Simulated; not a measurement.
# MgF2 (P4_2/mnm): V_F, q = +1, part 2 of 2

How does the lattice of MgF2 (P4_2/mnm) respond to V_F at charge +1, and which states lie at the filling edge? The model is a cell of 36 host atoms with 1 F taken out.

Plane-wave PAW DFT, PBEsol; relaxation and single points of a defect supercell at fixed charge in a uniform background.

So far: Starting point; Relaxation, PBEsol.

## 3. Single point

Level of this step: plane-wave PAW DFT, PBEsol; single point of a charged defect supercell on the structure relaxed with PBEsol; PAW set soft_1.

The relaxed structure is kept and the sampling changed to a 2×2×2 shifted mesh. This run also reports how far each state near the gap is spread.

The sampling is now a 2×2×2 shifted mesh.

File qp1.point/input.yaml:

```yaml
crystal:
  checkpoint: "../qp1.relax.run"
  host: checkpoint
total_charge: 1
basis:
  ecutwfc: 420
  xc_grid: 2
hamiltonian:
  xc: pbesol
  pseudopotentials: { kind: paw, paw: { folder: soft_1 }, xc_functional: pbe }
kpoints:
  mp_grid: { grid: [2, 2, 2], shift: [0.5, 0.5, 0.5] }
scf:
  occupations: { method: fermi_dirac, width: 0.01 }
  max_iter: 80
output:
  forces: true
  eigenvalues: true
  charged_corrections:
    epsilon: [2.03, 2.03, 2.06]
    static_epsilon: [5.73, 5.73, 4.84]
    defect_position: [0.5, 0.303463, 0.5]
  eigenstates: { localisation: true }
  populations: true
  band_densities: [{ bands: [v1, v1] }, { bands: [c1, c1] }]
  write_density: true
  write_potential: true
  volumetric_format: npy
checkpoint:
  read: "../qp1.relax.run"
  write: "../qp1.point.run"
  compress: false
  write_wavefunctions: false
  write_every: 100000
```

Started as:

```sh
dft run input.yaml --threads 4 --pin off --max-ram 7536MiB --backend cpu --events-out ev --progress --plain --runs-dir out
```

Numbers of over 12 decimals in the logs are rounded to 6 here.

The log of the run:

```text
[...]
crystal.checkpoint: the structure is that of <dir>, a `relax` run, at its step 4: its result, under pbesol at a charge of 1 e; 35 atoms read, 0 with a starting moment; crystal.structure_sha256 for this input is
[...]
Crystal: 35 atoms, lattice volume = 395.646 Å³
Basis set: ecut = 420 eV, 7731 PW (Γ), exchange–correlation on 90×90×128 points (8 copies of the dense FFT grid, shifted against one another)
Bands: 175, of which v1, the nominal top of the filled ones, is band 140 counted from 1 (139 counted from 0)
Symmetry: 1 space group operations
[...]
k-points: 4 of 8 (time reversal used)
[...]
Stability of the state it starts from, as read at its close in the unpolarized treatment: not read negative (Ritz values of 1 − χ₀K, real part plus size of imaginary part, from 1.0 to 1.2, by its mixing steps under no symmetry)
[...]
iter 1 solved again at ethr=3.98e-8 eV; its pass at ethr=3.10e-3 eV (dr2=1.11e-4 eV) is discarded
[...]
SCF iter   4: F=-41418.718140 eV  HF=-41418.718140 eV  |F-HF|=1.26e-8  |Δ(HF+E_count)|=   3.26e-8  Δρ=2.33e-6  dr2=1.20e-8  ethr=3.57e-11  ⟨swp⟩=12.0  Hψ=4720  notcnv=0
SCF 1 converged in 4 iterations: F = -41418.718140 eV  dr2 = 1.20e-8
[...]
SCF converged after 4 iterations
Free energy (F): -41418.718140 eV
[...]
Internal energy: -41418.718140 eV  (E = F + TS)
E sigma→0 (E₀):  -41418.718140 eV
Fermi energy:    5.415196 eV
[...]
--- Forces (eV/Å), atoms counted from 1 ---
  atom   1  Mg     0.00065939    -0.00285124     0.00330478
  atom   2  Mg    -0.00188733     0.00307163    -0.00815826
  [... 11 atoms left out ...]
  atom  14  Mg    -0.00183448     0.00294169    -0.00047711
  [... 1 atom left out ...]
  atom  16  Mg     0.00186994     0.00071353    -0.00642138
  [... 1 atom left out ...]
  atom  18  F     -0.00071299     0.00404649     0.00010468
  [... 1 atom left out ...]
  atom  20  F      0.00297895    -0.00465663    -0.00044150
  atom  21  F     -0.00191531    -0.00271746     0.00129726
  [... 5 atoms left out ...]
  atom  27  Mg    -0.00345050    -0.00063502     0.00921235
  atom  28  F      0.00007561    -0.00028913    -0.00305203
  atom  29  F     -0.00188055     0.00267714    -0.00144145
  [... 2 atoms left out ...]
  atom  32  F      0.00111133    -0.00177432    -0.00371358
  atom  33  F      0.00458812    -0.00084463    -0.00019587
  [... 2 atoms left out ...]
  max |Σ_I F_I| component: 4.34e-5 eV/Å
[...]
F Makov-Payne    = n/a  (the rows are of the electrons' constant alone; dft place-levels tells what screens the charge)
[...]
--- Band table (eV) ---
[...]
[... further k-points left out ...]
--- Löwdin populations: 35 sites ---
  site symbol       q [e]
     0     Mg      8.3412
     1     Mg      8.3388
  [... 11 atoms left out ...]
    13     Mg      8.3285
  [... 1 atom left out ...]
    15     Mg      8.3269
  [... 1 atom left out ...]
    17      F      7.7711
  [... 1 atom left out ...]
    19      F      7.7702
    20      F      7.7711
  [... 5 atoms left out ...]
    26     Mg      8.3269
    27      F      7.7718
    28      F      7.7711
  [... 2 atoms left out ...]
    31      F      7.7711
    32      F      7.7718
  [... 2 atoms left out ...]
  spilling = 0.004261 (of n_electrons = 280.000000)
--- Band densities, each state counted as filled ---
  window                                       electrons  max residual (eV)  cut levels
  bands: [v1, v1]                               2.000000             2.2e-9           0
  bands: [c1, c1]                               2.000000             3.9e-4           0
```

It took 14 s on 4 threads of Arm Neoverse V1, shared host; peak memory 1.4 GiB; 55 s of CPU time.

The column dr2 measures how far the density is from self-consistency, as an energy; F and HF (Harris–Foulkes) agree once it is small.

Under PBEsol at a 2×2×2 shifted mesh the largest force component on this structure is 0.01 eV/Å.

From eigenstates.tsv, first k-point; energies on the run's zero. The participation number counts the atoms that a state is spread over, of 35; bands count from 0.

| spin | band | energy (eV) | occupation | participation | largest share on | share |
| --- | --- | --- | --- | --- | --- | --- |
| both | 134 | 1.671 | 2.00 | 9.3 | F11 | 0.18 |
| both | 135 | 1.686 | 2.00 | 11.8 | F10 | 0.13 |
| both | 136 | 1.732 | 2.00 | 7.6 | F6 | 0.24 |
| both | 137 | 1.768 | 2.00 | 11.8 | F19 | 0.16 |
| both | 138 | 1.782 | 2.00 | 10.9 | F9 | 0.15 |
| both | 139 | 1.990 | 2.00 | 12.2 | F30 | 0.12 |
| both | 140 | 8.839 | 0.00 | 15.4 | Mg27 | 0.12 |
| both | 141 | 10.444 | 0.00 | 31.5 | Mg27 | 0.06 |
| both | 142 | 11.126 | 0.00 | 25.4 | Mg16 | 0.07 |
| both | 143 | 11.698 | 0.00 | 26.0 | F18 | 0.07 |
| both | 144 | 12.370 | 0.00 | 27.4 | F9 | 0.06 |

Under PBEsol at the first k-point of a 2×2×2 shifted mesh, the highest filled state is spread over 12 of 35 atoms, and the lowest empty one, 6.85 eV above it, is spread over 15 of 35 atoms.

Löwdin populations of the atoms near the centre, and their excess over far atoms of the same element, which can also hold differences between inequivalent host sites (the log counts sites from 0):

| atom | distance from the centre (Å) | electrons | excess |
| --- | --- | --- | --- |
| Mg27 | 2.20 | 8.327 | -0.014 |
| Mg16 | 2.22 | 8.327 | -0.014 |
| Mg14 | 2.30 | 8.328 | -0.012 |
| F20 | 2.32 | 7.770 | -0.003 |
| F32 | 2.75 | 7.771 | -0.002 |
| F29 | 2.76 | 7.771 | -0.002 |
| F28 | 2.76 | 7.772 | -0.001 |
| F21 | 2.76 | 7.771 | -0.002 |

Smooth density of the highest filled band in the bc plane at fractional x = 0.500, through the centre, with atoms of Mg and F within 0.45 Å of it.

Values in units of 1e-2 Å⁻³, 13 rows by 16 columns, each cell a mean:
```
0.0 0.0 0.0 0.0 0.0 0.0 0.0 0.0 0.0 0.0 0.0 0.0 0.0 0.0 0.1 0.1
0.0 0.0 0.0 0.1 0.9 1.6 0.1 0.0 0.0 0.0 0.3 2.5 0.8 0.0 0.0 0.0
0.0 0.0 0.0 0.0 0.9 2.0 0.2 0.0 0.0 0.0 0.4 1.9 0.5 0.0 0.0 0.0
0.0 0.0 0.0 0.0 0.0 0.0 0.0 0.0 0.0 0.0 0.0 0.0 0.0 0.0 0.0 0.0
0.0 0.0 0.0 0.0 0.0 0.0 0.0 0.0 0.0 0.0 0.0 0.0 0.0 0.0 0.0 0.0
0.0 0.0 0.0 0.0 0.0 0.0 0.0 0.0 0.0 0.0 0.1 0.0 0.0 0.0 0.0 0.0
0.0 0.0 0.0 0.0 0.0 0.0 0.0 0.0 0.0 0.1 0.4 0.2 0.0 0.0 0.0 0.0
0.0 0.0 0.0 0.0 0.0 0.0 0.0 0.0 0.0 0.0 0.0 0.0 0.0 0.0 0.0 0.0
0.0 0.0 0.0 0.0 0.0 0.0 0.0 0.0 0.0 0.0 0.0 0.0 0.0 0.0 0.0 0.0
0.0 0.0 0.0 0.0 0.1 0.1 0.0 0.0 0.0 0.0 0.1 0.1 0.0 0.0 0.0 0.0
0.0 0.0 0.0 0.1 1.4 3.1 0.2 0.0 0.0 0.0 0.5 3.5 0.9 0.0 0.0 0.0
0.0 0.0 0.0 0.0 0.3 0.5 0.1 0.0 0.0 0.0 0.1 0.9 0.4 0.0 0.0 0.0
0.0 0.0 0.0 0.0 0.0 0.0 0.0 0.0 0.0 0.0 0.0 0.0 0.0 0.0 0.1 0.1
```
Columns run along b (6.6 Å), rows up along c (9.2 Å). Atoms in or near the plane, at fractional coordinates: Mg at (0.01, 0.16), Mg at (0.51, 0.00), F at (0.71, 0.16), F at (0.31, 0.17), Mg at (0.95, 0.50), Mg at (0.52, 0.31), F at (0.66, 0.50), Mg at (0.01, 0.83), Mg at (0.52, 0.68), F at (0.71, 0.84), F at (0.31, 0.83).

Smooth density of the lowest empty band in the bc plane at fractional x = 0.500, through the centre, with atoms of Mg and F within 0.45 Å of it.

Ten steps, logarithmic in the rise over the least value, from '_' (0.00 Å⁻³) to '@' (0.18 Å⁻³), each cell a mean:
```
______......::..____________________
______....::::....__________________
________..::::....______....________
..______::++++..______..++==..______
________--##**::______..++==..______
....::....--::______..__....__......
..::------====----====..............
..::==++++******--====::::::::::....
::--++****######**----::::------::..
--++**####%%%%%%##++::....::----::::
==**####%%%%%%%%##++::++--::----::--
--##%%%%%%%%%%%%##++**@@##==----====
==**##%%%%%%%%%%##++==%%++--------==
==**####%%%%%%%%##++::::..::----::::
--==****####%%%%##++::..::------::::
..--==++**######==::--::------::::..
..::--==++++++++--====::::::::::....
..::::::::::::::::::::..____........
__....__::**++..________----____..__
..______--##**::______..++++::______
..______..----________..--::..______
______....::::....__________________
______......::..____________________
______......::..__..________________
```
Columns run along b (6.6 Å), rows up along c (9.2 Å). Atoms in or near the plane, at fractional coordinates: Mg at (0.01, 0.16), Mg at (0.51, 0.00), F at (0.71, 0.16), F at (0.31, 0.17), Mg at (0.95, 0.50), Mg at (0.52, 0.31), F at (0.66, 0.50), Mg at (0.01, 0.83), Mg at (0.52, 0.68), F at (0.71, 0.84), F at (0.31, 0.83).

Valence density in the bc plane at fractional x = 0.500, through the centre, with atoms of Mg and F within 0.45 Å of it. It is the smooth field of the valence electrons, not physical close to the nuclei.

Ten steps, logarithmic in the rise over the least value, from '_' (0 e/Å³) to '@' (23 e/Å³), each cell a mean:
```
..____________::##%%**..____________
....____..::::..::--::::::::..____..
##++....==**++--......==****==....++
@@%%--::**%%##++::..::++%%%%++::--%%
%%**::::++####==....::==####==::::##
==::__..::====::::----::----::..__::
..________....::**%%##::....________
..____________::##@@%%--__________..
..____________..++##++..__________..
..________________..::::::..____....
==..______________..--++++==....++**
##::______________::++%%%%++::--%%@@
**..______________..==####++::::##@@
::________________..::====::..__::==
..______________::==--....________..
..____________..##@@##::__________..
..____________::##@@%%--____________
..______..::::::++**++::::::..____..
**==....==**++--......--++++--....++
@@##--::++%%##==::..::++####++::--%%
@@##::::++####==....::==####++::::##
==::__..::====::......--====--..__::
..________......++**==........______
..____________--%%@@##::____________
```
Columns run along b (6.6 Å), rows up along c (9.2 Å). Atoms in or near the plane, at fractional coordinates: Mg at (0.01, 0.16), Mg at (0.51, 0.00), F at (0.71, 0.16), F at (0.31, 0.17), Mg at (0.95, 0.50), Mg at (0.52, 0.31), F at (0.66, 0.50), Mg at (0.01, 0.83), Mg at (0.52, 0.68), F at (0.71, 0.84), F at (0.31, 0.83).

From the caveats of place-levels on the PBEsol run of this state at a 2×2×2 shifted mesh, each cut to its opening words:

- charge +1: it parts from the run at its places by a charge that spreads by about 1.2 Å along one vector (1.1 Å or more is wide), by its potential at epsilon [2.03, 2.03, [...]
- charge +1: its alignment with the host at atomic sites is doubtful: the mean over the far sites moves by +0.0519 eV from their farther parts to their nearer, more than [...]
- charge +1: the far atoms show a dipole or second moment of the defect's charge, for which the correction takes or leaves out 0.108 eV: further moments aren't read, and [...]
- charge +1: its displacements don't fall off away from the defect: farther atoms stand 0.029 Å off the host's places

## 4. Summary of results

* charge: +1
* total moment: none, the run has no spin polarisation
* energy gained in the first finished relaxation of this state as set up: 1.46 eV, from the randomly displaced start
* largest displacement from the ideal sites: 0.31 Å
* atoms nearest to the centre: Mg 2.20, Mg 2.22, Mg 2.30, F 2.32, F 2.75, F 2.76, F 2.76, F 2.76, F 2.76, F 2.76, F 2.77, F 2.77 Å
* highest filled state at the first k-point: spread over 12 of 35 atoms
* lowest empty state at the first k-point: 6.85 eV above it, spread over 15 of 35 atoms

At charge +1 the cell relaxes by 1.46 eV from its start (a figure that depends in part on that start) in its first finished relaxation; after the last one (PBEsol) atoms stand up to 0.31 Å from the ideal sites; at the first k-point the highest filled state is spread over 12 of 35 atoms and the lowest empty one lies 6.85 eV above it. place-levels (PBEsol) holds charge +1 at 0 μB, and puts (+1/0) at 5.14 eV above the valence top, with a gap of 6.89 eV. The energy fell by 1.461 eV from the randomly displaced start; against the sites as typed, Mg14 ends farthest off, by 0.31 Å, once the mean shift is taken out. Against a neutral run at the same places, place-levels reads the difference in charge as wide (1.22 Å where it is widest against the cell, wide from 1.14 Å); the carrier so read can be that of either run. What this leaves open: the images are only 6.6 Å apart; PBEsol makes the gap too small and tends to spread out bound carriers.

[Logs are printed without paths, hosts, clocks, repeated set-up lines and the standing remarks that a program may print on its own settings, such as how far it seeks lower states.]

[Hosts, paths, dates, database ids (printed as entryN), source tags and the programs' standing remarks are cut or masked in the printed files.]

[A defect's name tells the site on which it was built; relaxed atoms can leave that site.]

[For some hosts the program warned that the k-mesh of the response run may be too coarse for force constants and the static dielectric constant; such warnings are not shown here.]
